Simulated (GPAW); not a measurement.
Computed results, one entry a study.

How BN (Qingsongite) absorbs and reflects light. It takes space group F-43m (No. 216, cubic). Conventional cell: a = 3.615 Å, b = 3.615 Å, c = 3.615 Å, α = 90.00°, β = 90.00°, γ = 90.00°. Nearest to N lie 4 B at 1.57 Å. B has 4 N at 1.57 Å nearest. Farther neighbours and most contacts between anions are not listed. The calculation used DFT, PBE, plane-wave PAW (GPAW data sets), scalar-relativistic, RPA, optical limit (and 2 further levels or steps) in GPAW 26.7.0, with response mesh 22×22×22, line width 0.2 eV, local field cutoff 60 eV, cutoff 500 eV, RPA kernel in one of its runs. The electronic dielectric constant ε∞, mean over x, y and z (by symmetry where fewer were run) (RPA) is 4.53. The main peak of Im epsilon, first axis is 12.0 eV. It took 3 runs, 85 s in all on 1 thread of Arm Neoverse N1, shared host (the runs of this entry). At this level (PBE, RPA) BN has ε∞ = 4.53 and n = 2.13 at 1550 nm, and Im ε peaks at 12.0 eV. On the mesh the gap is 4.40 eV and the least direct gap 8.79 eV, so on this mesh the band edges lie at different points. Excitons and phonon-assisted transitions are missing; PBE gaps are as a rule too small, which pulls the onset down and ε∞ up. Distinct maxima of Im ε, read by a parabola through the highest points, lie at 12.04 eV (14) and 14.60 eV (6.2).

```
N B
1.0
     0.00000    1.80750    1.80750
     1.80750    0.00000    1.80750
     1.80750    1.80750    0.00000
N B
1 1
Direct
  0.75000 0.75000 0.75000
  0.00000 0.00000 0.00000
```

[Machine, clock and banner lines and Python warnings are left out of the logs.]

[Logs are printed without paths, hosts, clocks, repeated set-up lines and the standing remarks that a program may print on its own settings, such as how far it seeks lower states.]

[Hosts, paths, dates, database ids (printed as entryN), source tags and the programs' standing remarks are cut or masked in the printed files.]
